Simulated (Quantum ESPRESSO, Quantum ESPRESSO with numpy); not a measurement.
# MgO: polar coupling, polarons and model mobilities

Estimate the carrier mobilities of MgO from masses, dielectric constants, phonons and deformation potentials. The cell was relaxed beforehand at this level; its volume lies 2.8 % under that of the starting entry.

Program: Quantum ESPRESSO 7.5. Level of theory: DFT PBEsol, scalar-relativistic, plane waves, PseudoDojo stringent norm-conserving pseudopotentials. Results are calculated unless marked as measured.

### 1. The starting structure

It takes space group P-6m2 (No. 187, hexagonal). Conventional cell: a = 2.909 Å, b = 2.909 Å, c = 2.657 Å, α = 90.00°, β = 90.00°, γ = 120.00°. Mg has 6 O at 2.14 Å nearest. O has 6 Mg at 2.14 Å nearest. Farther neighbours and most contacts between anions are not listed.

### 2. Ground state

The self-consistent density of the unstrained cell, on which its band runs build.

Contents of scf.in:

```
&control
   calculation = 'scf'
   prefix = 'x'
   outdir = './tmp'
   pseudo_dir = './pseudo'
   tprnfor = .true.
   tstress = .true.
/
&system
   ibrav = 0
   nat = 2
   ntyp = 2
   ecutwfc = 92.0
   occupations = 'fixed'
   nbnd = 10
/
&electrons
   conv_thr = 1.0d-12
   mixing_beta = 0.7
   electron_maxstep = 100
/
ATOMIC_SPECIES
 Mg     24.3050  Mg.upf
 O      15.9990  O.upf
CELL_PARAMETERS angstrom
     2.909391912    0.000000000    0.000000000
    -1.454695956    2.519607305    0.000000000
     0.000000000    0.000000000    2.657496193
ATOMIC_POSITIONS crystal
 Mg     0.000000000   0.000000000   0.000000000
 O      0.333333333   0.666666667   0.500000000
K_POINTS automatic
 9 9 8 0 0 0
```

Launch:

```
> OMP_NUM_THREADS=1 mpirun -n 4 pw.x -nk 4 -in scf.in > scf.out
```

Output:

```text
Program PWSCF v.7.5

     This program is part of the open-source Quantum ESPRESSO suite
     for quantum simulation of materials; please cite
         "P. Giannozzi et al., J. Phys.:Condens. Matter 21 395502 (2009);
         "P. Giannozzi et al., J. Phys.:Condens. Matter 29 465901 (2017);
         "P. Giannozzi et al., J. Chem. Phys. 152 154105 (2020);
     in publications or presentations arising from this work. More details at

     Message from routine setup:
[...]
Total force =     0.000000     Total SCF correction =     0.000000

     Computing stress (Cartesian axis) and pressure

          total   stress  (Ry/bohr**3)                   (kbar)     P=       -0.04
  -0.00000030   0.00000000  -0.00000000           -0.04        0.00       -0.00
  -0.00000000  -0.00000030   0.00000000           -0.00       -0.04        0.00
   0.00000000   0.00000000  -0.00000023            0.00        0.00       -0.03

     Writing all to output data dir ./tmp/x.save/ :
     XML data file, charge density, pseudopotentials, collected wavefunctions

   JOB DONE.
[key lines of the parts left out:]
!    total energy              =    -151.80721711 Ry
convergence has been achieved in  11 iterations
```

It took 5.7 s on 4 MPI ranks of Arm Neoverse V1, shared host; peak memory 0.08 GiB.

A gap read on the k-mesh alone can miss the band edges.

Numbers from this step:

* free energy: -2065.4424 eV
* energy per atom: -1032.7212 eV
* volume per atom: 9.740 Å³
* pressure: -0.003667 GPa
* gap on the ground-state mesh: 3.152 eV

At this level the gap is 3.15 eV on the k-mesh of the self-consistent run, which can miss the band edges.

### 3. Effective masses

The curvature is taken from levels at small steps around each extremum, in 13 directions and at two step lengths.

Contents of bands.in:

```
&control
  verbosity = 'high'
   calculation = 'bands'
   prefix = 'x'
   outdir = './tmp'
   pseudo_dir = './pseudo'
/
&system
  nbnd = 16
   ibrav = 0
   nat = 2
   ntyp = 2
   ecutwfc = 92.0
   occupations = 'fixed'
/
&electrons
  diago_full_acc = .true.
  diago_thr_init = 1.0d-9
   conv_thr = 1.0d-12
   mixing_beta = 0.7
   electron_maxstep = 100
/
ATOMIC_SPECIES
 Mg     24.3050  Mg.upf
 O      15.9990  O.upf
CELL_PARAMETERS angstrom
     2.909391912    0.000000000    0.000000000
    -1.454695956    2.519607305    0.000000000
     0.000000000    0.000000000    2.657496193
ATOMIC_POSITIONS crystal
 Mg     0.000000000   0.000000000   0.000000000
 O      0.333333333   0.666666667   0.500000000
K_POINTS crystal
 159
   0.000000000  0.000000000  0.000000000 1
   0.003704353 -0.001852176  0.000000000 1
   0.000000000  0.003208064  0.000000000 1
   0.000000000  0.000000000  0.003383629 1
   0.002619373  0.000958757  0.000000000 1
   0.002619373 -0.003578130  0.000000000 1
   0.002619373 -0.001309687  0.002392587 1
   0.002619373 -0.001309687 -0.002392587 1
      [... 151 more points cut here ...]
```

Launch:

```
> OMP_NUM_THREADS=1 mpirun -n 4 pw.x -nk 4 -in bands.in > bands.out
```

Output:

```text
[banner, memory and clock lines left out]
Program PWSCF v.7.5

     Atomic positions and unit cell read from directory:
     ./tmp/x.save/

     Message from routine setup:
     using ibrav=0 with symmetry is DISCOURAGED, use correct ibrav instead

     G-vector sticks info

     bravais-lattice index     =            0
     lattice parameter (alat)  =       5.4980  a.u.
     unit-cell volume          =     131.4632 (a.u.)^3
     number of atoms/cell      =            2
     number of atomic types    =            2
     number of electrons       =        16.00
[...]
k = 0.0037 0.0000 0.0000 (  1977 PWs)   bands (ev):

   -64.8389 -31.7905 -31.7905 -31.7253  -9.3972   7.4584   7.4591   7.6484
[...]
k = 0.0000 0.0037 0.0000 (  1977 PWs)   bands (ev):

[...]
k = 0.0000 0.0000 0.0037 (  1977 PWs)   bands (ev):

[...]
[... levels at further points cut ...]
          k = 0.0214-0.0214-0.5688 (  1948 PWs)   bands (ev):

   -64.8263 -31.8555 -31.7789 -31.7786  -8.2160   2.5677   7.9470   7.9716
    16.4339  17.2926  25.8337  25.8420  26.6927  26.8375  30.3718  30.4389

     XML data file, pseudopotentials, collected wavefunctions
```

Elapsed: 8.4 s, on 4 MPI ranks; peak memory 0.08 GiB; 33 s of CPU time.

Numbers from this step:

| Property | Result |
| --- | --- |
| gap | 3.152 eV |
| least direct gap at the extrema | 3.570 eV |

Principal masses from central differences at 0.008 and 0.03 1/Å; none where several bands meet, where no mass tensor could be fitted or where the gap at the point is too small for a parabola; 0.04 and 0.08 1/Å away from Γ, extrapolated to zero step, since the plane-wave count jumps with k. Band extrema:

```csv
band,point,k1,k2,k3,valleys in the zone,degeneracy,E - E_VBM (eV),direct gap there (eV),m1 (m_e),m2 (m_e),m3 (m_e),DOS mass of one valley (m_e),conductivity mass (m_e),non-parabolicity (1/eV)
conduction,Γ,0,0,0,1,1,3.152,3.57,0.291,0.31,0.31,0.304,0.304,-
valence,K,0.3333,0.3333,0,2,1,0,8.512,0.463,11.9,11.9,4.03,1.29,-
valence,A,0,0,-0.5,1,2,-0.0866,8.518,-,-,-,-,-,-
```

The refined gap is 3.152 eV, within a few meV of the value on the ground-state mesh.

### 4. Deformation potentials

Levels of different cells share no zero. Differences between bands need none; single edges are taken against the potential at the nuclei and a deep semicore band.

This step: DFT PBEsol, scalar-relativistic, plane waves, PseudoDojo stringent norm-conserving pseudopotentials (Quantum ESPRESSO with numpy post-processing).

This step gave:

| Quantity | Value |
| --- | --- |
| modulus for uniform scaling (Voigt) | 146.2 GPa |
| conduction volume potential | -4.871 eV, from the deepest semicore band |
| valence volume potential | 2.77 eV, from the deepest semicore band |
| longitudinal constants | 336.1, 336.1, 559.1 GPa, along x, y and z of the run's Cartesian frame, ions relaxed |
| effective acoustic potentials | 5.26, 5.12 eV, electrons and holes, as the scattering model takes them: the volume part, with a shear part where a uniaxial potential or b and d were obtained; below cubic symmetry the r.m.s. over the strain directions that were run, each counted once |
| bulk modulus | 144.6 GPa |
| volume deformation potential of the gap | -7.642 eV, dE_gap/dlnV |
| pressure coefficient of the gap | 55.3 meV/GPa |

Central differences at +-0.01; hydro per unit volume strain; mean over a degenerate set; potential at the nuclei: smooth potential under a Gaussian of 0.2 Å, mean over atoms; neither reference gives absolute potentials. Deformation, by row:

```csv
strain,band,point,kx (Å⁻¹),ky (Å⁻¹),kz (Å⁻¹),"dE/d(strain), from the electrostatic potential at the nuclei (eV)",the same from the deepest semicore band (eV),lowest branch less the mean (eV),highest branch less the mean (eV)
hydro,conduction,Γ,0,0,0,-5.944,-4.871,-,-
hydro,valence,K,0.72,-1.247,0,1.698,2.77,-,-
xx,conduction,Γ,0,0,0,-5.213,-4.248,-,-
xx,valence,K,0.72,-1.247,0,5.135,6.1,-,-
zz,conduction,Γ,0,0,0,-7.393,-6.104,-,-
zz,valence,K,0.72,-1.247,0,-5.181,-3.892,-,-
```

One per cent more volume, by uniform scaling, moves the gap of 3.15 eV by -76 meV.

### 5. Linear response at Γ

Polar scattering is set by the two dielectric constants and the longitudinal optical modes, which linear response at the zone centre gives.

This step: DFT PBEsol, scalar-relativistic, plane waves, PseudoDojo stringent norm-conserving pseudopotentials (Quantum ESPRESSO 7.5).

Contents of ph.in:

```
phonons
&inputph
   prefix = 'x'
   outdir = './tmp'
   fildyn = 'g.dyn'
   tr2_ph = 1.0d-16
   epsil = .true.
/
0.000000000 0.000000000 0.000000000
```

scf.in is that of step 2.

Launch:

```
> OMP_NUM_THREADS=1 mpirun -n 4 ph.x -nk 4 -in ph.in > ph.out
```

Output:

```text
[banner, memory and clock lines left out]
Program PHONON v.7.5

     ./tmp/x.save/

     IMPORTANT: XC functional enforced from input :
     Exchange-correlation= PBESOL
                           (   1   4  10   8   0   0   0)
     Any further DFT definition will be discarded
     Please, verify this is what you really want

     G-vector sticks info

     Reading collected, re-writing distributed wavefunctions in ./tmp/

     Number and degeneracy of irreps per q-point
       N         xq(1)         xq(2)         xq(3)   N irreps
[...]
freq (    3) =       0.226726 [THz] =       7.562766 [cm-1]
     freq (    4) =       9.755697 [THz] =     325.415032 [cm-1]
     freq (    5) =       9.755697 [THz] =     325.415032 [cm-1]
     freq (    6) =      10.054896 [THz] =     335.395236 [cm-1]
 **************************************************************************

     Mode symmetry, D_3h (-62m) point group:

     freq (   1-   2) =        -25.0  [cm-1]   --> E'              I+R
     freq (   3-   3) =          7.6  [cm-1]   --> A''2            I
     freq (   4-   5) =        325.4  [cm-1]   --> E'              I+R
     freq (   6-   6) =        335.4  [cm-1]   --> A''2            I
```

It took 83 s on 4 MPI ranks; peak memory 0.22 GiB; 5.5 min of CPU time.

This step gave:

```yaml
gamma_frequencies: -24.97, -24.97, 7.56, 325.4, 325.4, 335.4 cm⁻¹ (negative: imaginary), no sum rule, no LO-TO term
gamma_symmetry: E' I+R, E' I+R, A''2 I, E' I+R, E' I+R, A''2 I
```

ε∞:

```
3.44 0.00 0.00
0.00 3.44 0.00
0.00 0.00 3.54
```

Born charge (rows field, columns displacement), before the sum rule (e), principal values of the symmetric part by kind of site:

| atom | atoms with these values | low | middle | high | mean |
| --- | --- | --- | --- | --- | --- |
| Mg1 | 1 | 1.99 | 1.99 | 2.11 | 2.03 |
| O2 | 1 | -2.11 | -1.99 | -1.99 | -2.03 |

In full for Mg1:

```
1.99 0.00 0.00
0.00 1.99 0.00
0.00 0.00 2.11
```

Normalised displacements of the dynamical-matrix file; no sum rule. The modes at Γ (shares of kinetic energy by element, %) (negative means imaginary):

| mode | frequency (cm⁻¹) | symmetry | Mg % | O % |
| --- | --- | --- | --- | --- |
| 1 | -25.0 | E' I+R | 59 | 41 |
| 2 | -25.0 | E' I+R | 59 | 41 |
| 3 | 7.6 | A''2 I | 59 | 41 |
| 4 | 325.4 | E' I+R | 41 | 59 |
| 5 | 325.4 | E' I+R | 41 | 59 |
| 6 | 335.4 | A''2 I | 41 | 59 |

Displacements in mode 2 (-25.0 cm⁻¹), the largest set to 1:
```
Mg1 0.97 0.00 0.00
O2  1.00 0.00 0.00
```

Displacements in mode 6 (335.4 cm⁻¹), the largest set to 1:
```
Mg1  0.00  0.00 -0.68
O2   0.00  0.00  1.00
```

The three lowest modes stand at up to 25 cm⁻¹ in size, where pure translations would give zero.

### 6. Modes, infrared intensities and the static constant

The dynamical matrix is diagonalised with the sum rule, and the modes' dipoles give the ionic part of the static constant.

Contents of dynmat.in:

```
&input
   fildyn = 'g.dyn'
   asr = 'simple'
   fileig = 'dynmat.eig'
   lperm = .true.
/
```

Launch:

```
> dynmat.x -in dynmat.in > dynmat.out
```

Output:

```text
[banner, memory and clock lines left out]
Program DYNMAT v.7.5

     Reading Dynamical Matrix from file g.dyn
     ...Force constants read
     ...epsilon and Z* read
     A direction for q was not specified:TO-LO splitting will be absent

     Polarizability (A^3 units)
     multiply by 0.548271 for Clausius-Mossotti correction
         3.779621    0.000000    0.000000
         0.000000    3.779621    0.000000
         0.000000   -0.000000    3.936131

     IR activities are in (D/A)^2/amu units

# mode   [cm-1]    [THz]      IR
    1     -0.00   -0.0000    0.0000
    2     -0.00   -0.0000    0.0000
    3      0.00    0.0000    0.0000
    4    327.28    9.8115    9.4397
    5    327.28    9.8115    9.4397
    6    336.35   10.0836   10.6379

Electronic dielectric permittivity tensor (relative, adimensional)
[...]
... with zone-center polar mode contributions
[...]
0.000000   13.086911    0.000000
         0.000000    0.000000   13.833765
```

It took 0.46 s on 1 thread; peak memory 0.22 GiB.

Unit eigenvectors of the mass-weighted matrix after the sum rule; no LO-TO term. The modes at Γ (shares of kinetic energy by element, %):

| mode | frequency (cm⁻¹) | symmetry | Mg % | O % |
| --- | --- | --- | --- | --- |
| 1 | 0.0 | E' I+R | 60 | 40 |
| 2 | 0.0 | E' I+R | 60 | 40 |
| 3 | 0.0 | A''2 I | 60 | 40 |
| 4 | 327.3 | E' I+R | 40 | 60 |
| 5 | 327.3 | E' I+R | 40 | 60 |
| 6 | 336.4 | A''2 I | 40 | 60 |

Displacements in mode 5 (327.3 cm⁻¹), the largest set to 1:
```
Mg1 -0.66  0.00  0.00
O2   1.00  0.00  0.00
```

Displacements in mode 6 (336.4 cm⁻¹), the largest set to 1:
```
Mg1  0.00  0.00 -0.66
O2   0.00  0.00  1.00
```

Each mode apart, no LO-TO term. Infrared lines, with heights relative to the strongest:

```csv
position (cm⁻¹),lines merged,label,"IR intensity, relative"
327,2,E' I+R,100
336,1,A''2 I,56
```

ε₀ (ions relaxed, fixed cell):

```
13.09  0.00  0.00
 0.00 13.09  0.00
 0.00  0.00 13.83
```

The highest mode in this list at Γ, 336.4 cm⁻¹, has its largest share on O (60 % of the kinetic energy). The strongest infrared line lies at 327 cm⁻¹ (E' I+R), followed by 336 (A''2 I).

### 7. Zone-centre modes with the field of longitudinal waves

Contents of dynmat.in:

```
&input
   fildyn = 'g.dyn'
   asr = 'simple'
   fileig = 'dynmat.eig'
   q(1) = 1.0
   q(2) = 0.0
   q(3) = 0.0
/
```

Launch:

```
> dynmat.x -in dynmat.in > dynmat.out
```

Output:

```text
[banner, memory and clock lines left out]
Program DYNMAT v.7.5

     Reading Dynamical Matrix from file g.dyn
     ...Force constants read
     ...epsilon and Z* read

     Polarizability (A^3 units)
     multiply by 0.548271 for Clausius-Mossotti correction
         3.779621    0.000000    0.000000
         0.000000    3.779621    0.000000
         0.000000   -0.000000    3.936131

     IR activities are in (D/A)^2/amu units

# mode   [cm-1]    [THz]      IR
    1     -0.00   -0.0000    0.0000
    2      0.00    0.0000    0.0000
    3      0.00    0.0000    0.0000
    4    327.28    9.8115    9.4397
    5    336.35   10.0836   10.6379
    6    638.52   19.1423    9.4397
```

The job ended after 0.45 s (1 thread; peak memory 0.22 GiB).

### 8. Zone-centre modes with the field of longitudinal waves

Contents of dynmat.in:

```
&input
   fildyn = 'g.dyn'
   asr = 'simple'
   fileig = 'dynmat.eig'
   q(1) = 0.0
   q(2) = 0.0
   q(3) = 1.0
/
```

Launch:

```
> dynmat.x -in dynmat.in > dynmat.out
```

Output:

```text
[banner, memory and clock lines left out]
Program DYNMAT v.7.5

     Reading Dynamical Matrix from file g.dyn
     ...Force constants read
     ...epsilon and Z* read

     Polarizability (A^3 units)
     multiply by 0.548271 for Clausius-Mossotti correction
         3.779621    0.000000    0.000000
         0.000000    3.779621    0.000000
         0.000000   -0.000000    3.936131

     IR activities are in (D/A)^2/amu units

# mode   [cm-1]    [THz]      IR
    1     -0.00   -0.0000    0.0000
    2     -0.00   -0.0000    0.0000
    3      0.00    0.0000    0.0000
    4    327.28    9.8115    9.4397
    5    327.28    9.8115    9.4397
    6    665.00   19.9362   10.6379
```

Run time: 0.46 s. Hardware: 1 thread; peak memory 0.22 GiB.

[end of part 1 of 2]

[Launcher and loader lines and one remark on files are left out of these logs.]

[Logs are printed without paths, hosts, clocks, repeated set-up lines and the standing remarks that a program may print on its own settings, such as how far it seeks lower states.]

[Hosts, paths, dates, database ids (printed as entryN), source tags and the programs' standing remarks are cut or masked in the printed files.]
